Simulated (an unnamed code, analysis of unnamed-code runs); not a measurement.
**A hop of F in TlF3 (Pnma), charge 0**

How high is the barrier when F changes place in TlF3 (Pnma)? The case: V_F hop (2.6 Å), charge 0, in a cell of 64 host atoms with 1 F taken out.

Calculated with the unnamed code; plane-wave PAW DFT, PBEsol; nudged elastic band between two relaxed defect structures.

**1. The structure**

The cell holds 63 atoms: 16 Tl and 47 F. Its edges and angles: a = 10.414 Å, b = 10.414 Å, c = 10.414 Å, α = 111.4°, β = 94.4°, γ = 124.0°. It derives from TlF3 (space group Pnma). Nearest the centre at fractional (0.249, 0.249, 0.501): F21 at 1.32 Å, Tl1 at 1.93 Å, Tl13 at 1.94 Å, F35 at 2.52 Å, F47 at 2.53 Å, F60 at 2.61 Å, F17 at 2.64 Å, F53 at 3.29 Å.

The cell's shortest repeat is 9.8 Å.

**2. Relaxation of the start point, charge 0**

The ends come first: from an unrelaxed start the top is counted from too high an energy, and the barrier comes out too low. Small random displacements break the symmetry of the ideal sites, so that the defect can distort if it gains by it. The cell holds an odd number of electrons, so the run is spin-polarised with the moment held at 1 μB.

Contents of q0_M1.start/input.yaml:

```yaml
crystal:
  lattice:
    - [-5.86865202, 7.07798335, 4.89000727]
    - [5.86865202, -7.07798335, 4.89000727]
    - [5.86865202, 7.07798335, -4.89000727]
  atoms:
    - { symbol: Tl, position: [0.35526517, 0.29462098, 0.68935581] }
    - { symbol: Tl, position: [0.35526517, 0.79462098, 0.18935581] }
    - { symbol: Tl, position: [0.85526517, 0.29462098, 0.18935581] }
    - { symbol: Tl, position: [0.85526517, 0.79462098, 0.68935581] }
    - { symbol: Tl, position: [0.35526517, 0.16590936, 0.06064419] }
    - { symbol: Tl, position: [0.35526517, 0.66590936, 0.56064419] }
    - { symbol: Tl, position: [0.85526517, 0.16590936, 0.56064419] }
    - { symbol: Tl, position: [0.85526517, 0.66590936, 0.06064419] }
    - { symbol: Tl, position: [0.14473483, 0.33409064, 0.93935581] }
    - { symbol: Tl, position: [0.14473483, 0.83409064, 0.43935581] }
    - { symbol: Tl, position: [0.64473483, 0.33409064, 0.43935581] }
    - { symbol: Tl, position: [0.64473483, 0.83409064, 0.93935581] }
    - { symbol: Tl, position: [0.14473483, 0.20537902, 0.31064419] }
    - { symbol: Tl, position: [0.14473483, 0.70537902, 0.81064419] }
    - { symbol: Tl, position: [0.64473483, 0.20537902, 0.81064419] }
    - { symbol: Tl, position: [0.64473483, 0.70537902, 0.31064419] }
    - { symbol: F, position: [0.38423689, 0.24905045, 0.29663213] }
    - { symbol: F, position: [0.38423689, 0.74905045, 0.79663213] }
    - { symbol: F, position: [0.88423689, 0.24905045, 0.79663213] }
    - { symbol: F, position: [0.88423689, 0.74905045, 0.29663213] }
    - { symbol: F, position: [0.20241832, 0.08760476, 0.45336787] }
    - { symbol: F, position: [0.20241832, 0.58760476, 0.95336787] }
    - { symbol: F, position: [0.70241832, 0.08760476, 0.95336787] }
    - { symbol: F, position: [0.70241832, 0.58760476, 0.45336787] }
    - { symbol: F, position: [0.11576311, 0.41239524, 0.36481356] }
    - { symbol: F, position: [0.11576311, 0.91239524, 0.86481356] }
    - { symbol: F, position: [0.61576311, 0.41239524, 0.86481356] }
    - { symbol: F, position: [0.61576311, 0.91239524, 0.36481356] }
    - { symbol: F, position: [0.29758168, 0.25094955, 0.88518644] }
    - { symbol: F, position: [0.29758168, 0.75094955, 0.38518644] }
    - { symbol: F, position: [0.79758168, 0.25094955, 0.38518644] }
    - { symbol: F, position: [0.79758168, 0.75094955, 0.88518644] }
    - { symbol: F, position: [0.44235664, 0.08598591, 0.89362926] }
    - { symbol: F, position: [0.44235664, 0.58598591, 0.39362926] }
    - { symbol: F, position: [0.94235664, 0.08598591, 0.39362926] }
    - { symbol: F, position: [0.94235664, 0.58598591, 0.89362926] }
    - { symbol: F, position: [0.44235664, 0.04872738, 0.35637074] }
    - { symbol: F, position: [0.44235664, 0.54872738, 0.85637074] }
    - { symbol: F, position: [0.94235664, 0.04872738, 0.85637074] }
    - { symbol: F, position: [0.94235664, 0.54872738, 0.35637074] }
    - { symbol: F, position: [0.05764336, 0.45127262, 0.64362926] }
    - { symbol: F, position: [0.05764336, 0.95127262, 0.14362926] }
    - { symbol: F, position: [0.55764336, 0.45127262, 0.14362926] }
    - { symbol: F, position: [0.55764336, 0.95127262, 0.64362926] }
    - { symbol: F, position: [0.05764336, 0.41401409, 0.10637074] }
    - { symbol: F, position: [0.05764336, 0.91401409, 0.60637074] }
    - { symbol: F, position: [0.55764336, 0.41401409, 0.60637074] }
    - { symbol: F, position: [0.55764336, 0.91401409, 0.10637074] }
    - { symbol: F, position: [0.20241832, 0.24905045, 0.11481356] }
    - { symbol: F, position: [0.20241832, 0.74905045, 0.61481356] }
    - { symbol: F, position: [0.70241832, 0.24905045, 0.61481356] }
    - { symbol: F, position: [0.70241832, 0.74905045, 0.11481356] }
    - { symbol: F, position: [0.38423689, 0.08760476, 0.63518644] }
    - { symbol: F, position: [0.38423689, 0.58760476, 0.13518644] }
    - { symbol: F, position: [0.88423689, 0.08760476, 0.13518644] }
    - { symbol: F, position: [0.88423689, 0.58760476, 0.63518644] }
    - { symbol: F, position: [0.29758168, 0.91239524, 0.04663213] }
    - { symbol: F, position: [0.79758168, 0.41239524, 0.04663213] }
    - { symbol: F, position: [0.79758168, 0.91239524, 0.54663213] }
    - { symbol: F, position: [0.11576311, 0.25094955, 0.70336787] }
    - { symbol: F, position: [0.11576311, 0.75094955, 0.20336787] }
    - { symbol: F, position: [0.61576311, 0.25094955, 0.20336787] }
    - { symbol: F, position: [0.61576311, 0.75094955, 0.70336787] }
basis:
  ecutwfc: 420
  xc_grid: 2
hamiltonian:
  xc: pbesol
kpoints:
  mp_grid: { grid: [1, 1, 1] }
magnetization:
  spin_polarized: true
  initial_magnetization: 1
  spin_locking: { lock_magnetization: hard }
scf:
  occupations: { method: fixed }
  max_iter: 80
output:
  forces: true
relax:
  f_tol: 0.015
  max_steps: 70
  random_displacement: { amplitude: 0.03, seed: 9109 }
```

Launch:

```bash
> dft run input.yaml --threads 8 --pin off --max-ram 14131MiB --backend cpu --events-out ev --progress --plain --runs-dir out
```

Numbers of over 12 decimals in the logs are rounded to 6 here.

The program printed:

```text
[... repeated set-up lines and file paths are left out, and long positions are rounded to six places ...]
The last accepted step is kept in <dir> (removed where the run ends without a failure and the disk answers)
Engine: dft, aarch64-unknown-linux-gnu
Pseudopotentials: kind: paw
Pseudopotential: Tl, paw, valence charge 13, recommended cutoff 420 eV (normal), Tl.paw
Pseudopotential: F, paw, valence charge 7, recommended cutoff 420 eV (normal), F.paw
Functional definition: PBEsol
  exchange = pbesol_x
  correlation = pbesol_c
Crystal: 63 atoms, lattice volume = 812.489 Å³
Basis set: ecut = 420 eV, 15917 PW (Γ), exchange–correlation on 144×144×144 points (8 copies of the dense FFT grid, shifted against one another)
Bands: 332, of which v1, the nominal top of the filled ones, is band 269 counted from 1 (268 counted from 0)
Symmetry: 1 space group operations
k-points: 1
Non-local potential: Tl, projectors of the file, l = 0: 2, l = 1: 2, l = 2: 2, l = 3: 1
Non-local potential: F, projectors of the file, l = 0: 2, l = 1: 2, l = 2: 1
PAW form: soft (Blöchl's): semilocal exchange-correlation on the pseudo side does not see the compensation charge
PAW frozen core: Tl, regenerated for the run's functional, and the local potential with it (the file was generated under x = pbe(κ = 0.804, μ = 0.219515), c = pbe(β = 0.066725))
PAW frozen core: F, regenerated for the run's functional, and the local potential with it (the file was generated under x = pbe(κ = 0.804, μ = 0.219515), c = pbe(β = 0.066725))
PAW one-centre angular grid: Tl, 590 points (default); XC on 64 Gauss nodes
PAW one-centre angular grid: F, 110 points (default); XC on 64 Gauss nodes
Initial density: superposition of atomic densities (chi_scale 0.1, normalization cell, long waves kept (reshape's long-wave potential 0.33 eV rms))
Starting moments: Σ|m| = 1 μB on 63 of 63 sites
Initial wavefunctions: pseudopotential atomic-orbital guess
Functional: x = pbesol(κ = 0.804, μ = 0.123457), c = pbesol(β = 0.046)
SCF iter   1: F=—  HF=-218378.548944 eV  |F-HF|=—  |Δ(HF+E_count)|=         —  Δρ=7.34e-2 (↑7.20e-2 ↓7.34e-2)  dr2=1.44e2  dr2_m=1.73e-1  M=1.000 μB ∫|m|=1.073 μB  β_m=0.30  ethr=3.10e-3  ⟨swp⟩=5.0  Hψ=1962  notcnv=0  defer=122
preconditioner: auto → Resta (q_TF=auto, 2.546 Å⁻¹)  ε∞=4.3  [insulator: Δε(μ)=0.019 eV  Ē_g=16.589 eV  n_scr=214 (ndim 8)  ℏωp=30.2 eV  f_vac=0.030  ε∞_Penn≈4.3]
spin=Collinear: Resta preconditioning applied to the charge; magnetization (m = ρ↑ − ρ↓) channel mixes plain (no charge-response kernel on spin).
SCF iter   2: F=—  HF=-218345.138717 eV  |F-HF|=—  |Δ(HF+E_count)|=    3.34e1  Δρ=3.35e-2 (↑3.26e-2 ↓3.35e-2)  dr2=3.34e1  dr2_m=3.20e-2  M=1.000 μB ∫|m|=1.042 μB  β_m=0.41  ethr=3.10e-3  ⟨swp⟩=3.0  Hψ=1501  notcnv=0  defer=123
SCF iter   3: F=—  HF=-218333.948619 eV  |F-HF|=—  |Δ(HF+E_count)|=    1.12e1  Δρ=1.18e-2 (↑1.14e-2 ↓1.18e-2)  dr2=4.60e0  dr2_m=3.48e-3  M=1.000 μB ∫|m|=1.068 μB  β_m=0.54  ethr=3.10e-3  ⟨swp⟩=2.5  Hψ=1172  notcnv=0  defer=123
SCF iter   4: F=—  HF=-218331.723933 eV  |F-HF|=—  |Δ(HF+E_count)|=    2.22e0  Δρ=5.39e-3 (↑5.18e-3 ↓5.39e-3)  dr2=7.68e-1  dr2_m=5.74e-4  M=1.000 μB ∫|m|=1.090 μB  β_m=0.50  ethr=8.57e-4  ⟨swp⟩=3.0  Hψ=1043  notcnv=0  defer=123
SCF iter   5: F=—  HF=-218331.489405 eV  |F-HF|=—  |Δ(HF+E_count)|=   2.35e-1  Δρ=1.47e-3 (↑1.47e-3 ↓1.45e-3)  dr2=7.66e-2  dr2_m=1.07e-4  M=1.000 μB ∫|m|=1.098 μB  β_m=0.72  ethr=1.43e-4  ⟨swp⟩=2.0  Hψ=1175  notcnv=0  defer=123
SCF iter   6: F=—  HF=-218331.500598 eV  |F-HF|=—  |Δ(HF+E_count)|=   1.12e-2  Δρ=9.56e-4 (↑8.82e-4 ↓9.56e-4)  dr2=2.23e-2  dr2_m=1.21e-4  M=1.000 μB ∫|m|=1.104 μB  β_m=0.70  ethr=1.43e-5  ⟨swp⟩=3.0  Hψ=1009  notcnv=0  defer=123
SCF iter   7: F=—  HF=-218331.500227 eV  |F-HF|=—  |Δ(HF+E_count)|=   3.71e-4  Δρ=4.92e-4 (↑4.36e-4 ↓4.92e-4)  dr2=5.53e-3  dr2_m=7.07e-5  M=1.000 μB ∫|m|=1.105 μB  β_m=0.67  ethr=4.15e-6  ⟨swp⟩=2.0  Hψ=1070  notcnv=0  defer=123
SCF iter   8: F=—  HF=-218331.502101 eV  |F-HF|=—  |Δ(HF+E_count)|=   1.87e-3  Δρ=1.28e-4 (↑9.78e-5 ↓1.28e-4)  dr2=4.26e-4  dr2_m=1.47e-5  M=1.000 μB ∫|m|=1.104 μB  β_m=0.80  ethr=1.03e-6  ⟨swp⟩=2.0  Hψ=1068  notcnv=0  defer=123
SCF iter   9: F=—  HF=-218331.502558 eV  |F-HF|=—  |Δ(HF+E_count)|=   4.57e-4  Δρ=9.99e-5 (↑9.84e-5 ↓9.99e-5)  dr2=2.24e-4  dr2_m=4.17e-7  M=1.000 μB ∫|m|=1.103 μB  β_m=0.68  ethr=7.93e-8  ⟨swp⟩=2.0  Hψ=1085  notcnv=0  defer=123
SCF iter  10: F=—  HF=-218331.502554 eV  |F-HF|=—  |Δ(HF+E_count)|=   4.08e-6  Δρ=2.32e-5 (↑2.26e-5 ↓2.32e-5)  dr2=1.54e-5  dr2_m=4.47e-8  M=1.000 μB ∫|m|=1.103 μB  β_m=0.76  ethr=4.17e-8  ⟨swp⟩=2.0  Hψ=1084  notcnv=0  defer=123
SCF iter  11: F=-218331.502572 eV  HF=-218331.502572 eV  |F-HF|=6.48e-8  |Δ(HF+E_count)|=   1.74e-5  Δρ=1.23e-5 (↑1.18e-5 ↓1.23e-5)  dr2=3.65e-6  dr2_m=9.07e-9  M=1.000 μB ∫|m|=1.103 μB  ethr=1.05e-9  ⟨swp⟩=3.0  Hψ=1746  notcnv=0
SCF 1 converged in 11 iterations: F = -218331.502572 eV  dr2 = 3.65e-6
  greatest PAW one-centre occupation: 0.978 electrons in one spin orbital (limit 2), on the Tl atom at site 4 (counted from 0), in its partial waves of l = 2
relax step   1: F+E_penalty+E_count = -218331.50257156 eV  Δ(F+E_penalty+E_count) = +0.000e0 eV  max|allowed force component| = 1.256e0 eV/Å  Δτ_max = 0.0000 Å  (11 SCF iters, dr2 threshold 5.63e-6 eV, accepted)
[... the SCF cycles and remarks between the steps are left out from here to the last step ...]
relax step   2: F+E_penalty+E_count = -218332.35468493 eV  Δ(F+E_penalty+E_count) = -8.521e-1 eV  max|allowed force component| = 5.405e-1 eV/Å  Δτ_max = 0.1948 Å  (7 SCF iters, dr2 threshold 9.86e-5 eV, accepted)
relax step   3: F+E_penalty+E_count = -218332.54824676 eV  Δ(F+E_penalty+E_count) = -1.936e-1 eV  max|allowed force component| = 2.365e-1 eV/Å  Δτ_max = 0.2000 Å  (7 SCF iters, dr2 threshold 1.83e-5 eV, accepted)
relax step   4: F+E_penalty+E_count = -218332.61210279 eV  Δ(F+E_penalty+E_count) = -6.386e-2 eV  max|allowed force component| = 7.338e-2 eV/Å  Δτ_max = 0.2000 Å  (7 SCF iters, dr2 threshold 1.04e-5 eV, accepted)
relax step   5: F+E_penalty+E_count = -218332.62388110 eV  Δ(F+E_penalty+E_count) = -1.178e-2 eV  max|allowed force component| = 1.352e-2 eV/Å  Δτ_max = 0.1619 Å  (9 SCF iters, dr2 threshold 5.19e-7 eV, accepted)
relax step   6: F+E_penalty+E_count = -218332.62388112 eV  Δ(F+E_penalty+E_count) = -2.066e-8 eV  max|allowed force component| = 1.350e-2 eV/Å  Δτ_max = 0.0000 Å  (2 SCF iters, accepted)
SCF iter   1: F=—  HF=-218332.624508 eV  |F-HF|=—  |Δ(HF+E_count)|=         —  Δρ=7.42e-4 (↑7.27e-4 ↓7.42e-4)  dr2=5.58e-3  dr2_m=8.74e-6  M=1.000 μB ∫|m|=1.117 μB  β_m=0.30  ethr=1.29e-5  ⟨swp⟩=4.0  Hψ=1327  notcnv=0  defer=123
SCF iter   2: F=—  HF=-218332.623298 eV  |F-HF|=—  |Δ(HF+E_count)|=   1.21e-3  Δρ=4.86e-4 (↑4.77e-4 ↓4.86e-4)  dr2=2.29e-3  dr2_m=4.30e-6  M=1.000 μB ∫|m|=1.117 μB  β_m=0.56  ethr=1.04e-6  ⟨swp⟩=1.0  Hψ=718  notcnv=0  defer=118
SCF iter   3: F=—  HF=-218332.622616 eV  |F-HF|=—  |Δ(HF+E_count)|=   6.82e-4  Δρ=6.23e-5 (↑6.09e-5 ↓6.23e-5)  dr2=4.63e-5  dr2_m=1.38e-7  M=1.000 μB ∫|m|=1.117 μB  β_m=0.60  ethr=4.27e-7  ⟨swp⟩=2.0  Hψ=1096  notcnv=0  defer=109
SCF iter   4: F=—  HF=-218332.624271 eV  |F-HF|=—  |Δ(HF+E_count)|=   1.66e-3  Δρ=2.92e-5 (↑2.88e-5 ↓2.92e-5)  dr2=1.20e-5  dr2_m=2.90e-8  M=1.000 μB ∫|m|=1.117 μB  β_m=0.67  ethr=8.62e-9  ⟨swp⟩=2.0  Hψ=1094  notcnv=0  defer=107
SCF iter   5: F=—  HF=-218332.624274 eV  |F-HF|=—  |Δ(HF+E_count)|=   2.19e-6  Δρ=5.87e-6 (↑5.84e-6 ↓5.87e-6)  dr2=8.37e-7  dr2_m=7.70e-10  M=1.000 μB ∫|m|=1.117 μB  β_m=0.67  ethr=2.23e-9  ⟨swp⟩=2.0  Hψ=1092  notcnv=0  defer=107
SCF iter   6: F=—  HF=-218332.624274 eV  |F-HF|=—  |Δ(HF+E_count)|=   1.09e-7  Δρ=2.97e-6 (↑2.85e-6 ↓2.97e-6)  dr2=2.70e-7  dr2_m=2.34e-10  M=1.000 μB ∫|m|=1.117 μB  β_m=0.75  ethr=1.86e-11  ⟨swp⟩=3.0  Hψ=1746  notcnv=0
SCF iter   7: F=—  HF=-218332.624274 eV  |F-HF|=—  |Δ(HF+E_count)|=   9.67e-8  Δρ=2.07e-6 (↑2.04e-6 ↓2.07e-6)  dr2=1.12e-7  dr2_m=4.93e-11  M=1.000 μB ∫|m|=1.117 μB  β_m=0.70  ethr=1.86e-11  ⟨swp⟩=3.0  Hψ=1744  notcnv=0
SCF iter   8: F=-218332.624274 eV  HF=-218332.624274 eV  |F-HF|=6.02e-9  |Δ(HF+E_count)|=   2.30e-8  Δρ=5.75e-7 (↑5.57e-7 ↓5.75e-7)  dr2=8.35e-9  dr2_m=5.24e-12  M=1.000 μB ∫|m|=1.117 μB  ethr=1.86e-11  ⟨swp⟩=3.0  Hψ=1490  notcnv=0
SCF 7 converged in 8 iterations: F = -218332.624274 eV  dr2 = 8.35e-9
relax step   7: F+E_penalty+E_count = -218332.62427378 eV  Δ(F+E_penalty+E_count) = -3.927e-4 eV  max|allowed force component| = 1.076e-2 eV/Å  Δτ_max = 0.0338 Å  (8 SCF iters, accepted)
SCF converged after 8 iterations
Stability checked in part: among states of this total moment the steps that led to this state did not find it unstable. No probe was made; neither looks for a lower state of another moment (fixed_total_moment; see scf.lower_state_search)
Magnetization: 1.0000 μB (269.0000 up, 268.0000 down)
Absolute magnetization: 1.0619 μB (∫|ρ↑−ρ↓|, with the PAW one-centre terms)
Spin contamination: 0.0001 ħ² per cell (⟨S²⟩ above its minimum at these occupations)
Per-site moments (μB) at R_I (Å): [(0.010042, 0.888640), (0.011224, 0.882329), (0.010215, 0.885439), [... 60 left out ...]
Free energy (F): -218332.624274 eV
Harris-Foulkes:  -218332.624274 eV  (|F-HF|=6.02e-9)
Internal energy: -218332.624274 eV  (E = F + TS)
E sigma→0 (E₀):  -218332.624274 eV
Fermi energy:    5.455463 (↑ 5.455463, ↓ 4.208858) eV
--- Per-component energies (eV) ---
  E_band       = -1362.389492
  E_kinetic    = 15129.001089
  E_local      = -39294.350217  (includes V_loc(G=0)·N_el)
  E_nonlocal   = 8624.724719
  E_hartree    = 14442.776594
  E_xc         = -7244.368579
  E_vxc        = -6911.309953  (∫ρ·V_xc dr)
  E_paw        = -169592.668055  (= ΣΔE_a)
  E_vpaw       = -7796.104020  (= ΣTr[D̂ρ^β])
  E_aug_tail   = 0.095280  (compensation charges beyond the density's cutoff)
  E_ewald      = -40400.442148
  E_core_change = 2.607045  (= ΣΔE_core)
  E_smearing   = -0.000000  (= −TS)
  E_closure    = 0.000000  (closes the sum)
  Σ components = -218332.624274   (vs F -218332.624274, Δ=0.00e0)
--- Forces (eV/Å), atoms counted from 1 ---
  atom   1  Tl     0.01076530     0.00331229     0.00723398
  atom   2  Tl    -0.00513235    -0.00168505    -0.00262438
  [... 10 atoms left out ...]
  atom  13  Tl    -0.01056941    -0.01074800     0.00478910
  [... 3 atoms left out ...]
  atom  17  F      0.00249898     0.00157506    -0.00076978
  [... 3 atoms left out ...]
  atom  21  F     -0.00285791     0.00612225    -0.00247229
  [... 3 atoms left out ...]
  atom  25  F      0.00194443     0.00370483     0.00293286
  [... 9 atoms left out ...]
  atom  35  F     -0.00057156    -0.00000990    -0.00144917
  [... 2 atoms left out ...]
  atom  38  F     -0.00128362    -0.00233722    -0.00197445
  [... 8 atoms left out ...]
  atom  47  F     -0.00117650    -0.00286407    -0.00020186
  [... 5 atoms left out ...]
  atom  53  F     -0.00173397     0.00132896    -0.00195751
  [... 6 atoms left out ...]
  atom  60  F      0.00013442    -0.00260123     0.00160147
  [... 3 atoms left out ...]
  max |Σ_I F_I| component: 1.33e-4 eV/Å
--- Relaxed structure (7 steps of the walk, 7 accepted, 0 SCFs on fresh bases) ---
  F+E_penalty+E_count = -218332.62427378 eV   max|allowed force component| = 1.076e-2 eV/Å
  atoms:
    - { symbol: Tl, position: [0.349716, 0.280126, 0.698131] }
    - { symbol: Tl, position: [0.360543, 0.799809, 0.190399] }
    [... 10 atoms left out ...]
    - { symbol: Tl, position: [0.129780, 0.178066, 0.294883] }
    [... 3 atoms left out ...]
    - { symbol: F, position: [0.379467, 0.247989, 0.296193] }
    [... 3 atoms left out ...]
    - { symbol: F, position: [0.203405, 0.103352, 0.455768] }
    [... 3 atoms left out ...]
    - { symbol: F, position: [0.158771, 0.411156, 0.426223] }
    [... 9 atoms left out ...]
    - { symbol: F, position: [0.935356, 0.075666, 0.389509] }
    [... 2 atoms left out ...]
    - { symbol: F, position: [0.436083, 0.543632, 0.844362] }
    [... 8 atoms left out ...]
    - { symbol: F, position: [0.532641, 0.409409, 0.600157] }
    [... 5 atoms left out ...]
    - { symbol: F, position: [0.383773, 0.078702, 0.625203] }
    [... 6 atoms left out ...]
    - { symbol: F, position: [0.118068, 0.252855, 0.705316] }
    [... 3 atoms left out ...]
```

It took 40 s on 8 threads of Arm Neoverse V2, shared host; peak memory 1.7 GiB.

Relaxation path:

```tsv
step	energy less that of the first step (eV)	largest force component (eV/Å)
1	0.0000	1.2560
2	-0.8521	0.5405
3	-1.0457	0.2365
4	-1.1095	0.0734
5	-1.1213	0.0135
6	-1.1213	0.0135
7	-1.1217	0.0108
```

The atoms that moved most (Å, from the sites as typed, ahead of the random displacement, the mean shift of all atoms taken out):

```tsv
atom	dx	dy	dz	length
F25	0.102	0.745	-0.093	0.758
F44	-0.063	-0.011	0.234	0.242
Tl6	0.078	-0.039	0.220	0.237
F47	0.084	-0.191	-0.111	0.236
Tl13	-0.164	-0.027	-0.126	0.209
F45	0.072	0.147	-0.114	0.199
F42	-0.198	-0.010	0.008	0.198
Tl1	0.000	0.123	-0.137	0.184
```

Neighbours of F21 at the end:

```tsv
atom	distance (Å)
Tl1	2.229
Tl13	2.329
Tl10	2.466
F35	2.648
F53	2.659
F46	2.741
F17	2.756
F47	2.770
```

Read from the output:

```
free energy                                                                                       : -218332.6243 eV
total moment                                                                                      : 1 μB
integral of the absolute spin density                                                             : 1.062 μB
spin contamination                                                                                : 1.25e-4
largest move from the ideal geometry of this structure, a common shift of the far atoms taken out : 0.7696 Å
```

The relaxation gained 1.122 eV and ended with a largest force component of 0.011 eV/Å.

(Continued in part 2 of 5.)

[Logs are printed without paths, hosts, clocks, repeated set-up lines and the standing remarks that a program may print on its own settings, such as how far it seeks lower states.]

[Hosts, paths, dates, database ids (printed as entryN), source tags and the programs' standing remarks are cut or masked in the printed files.]
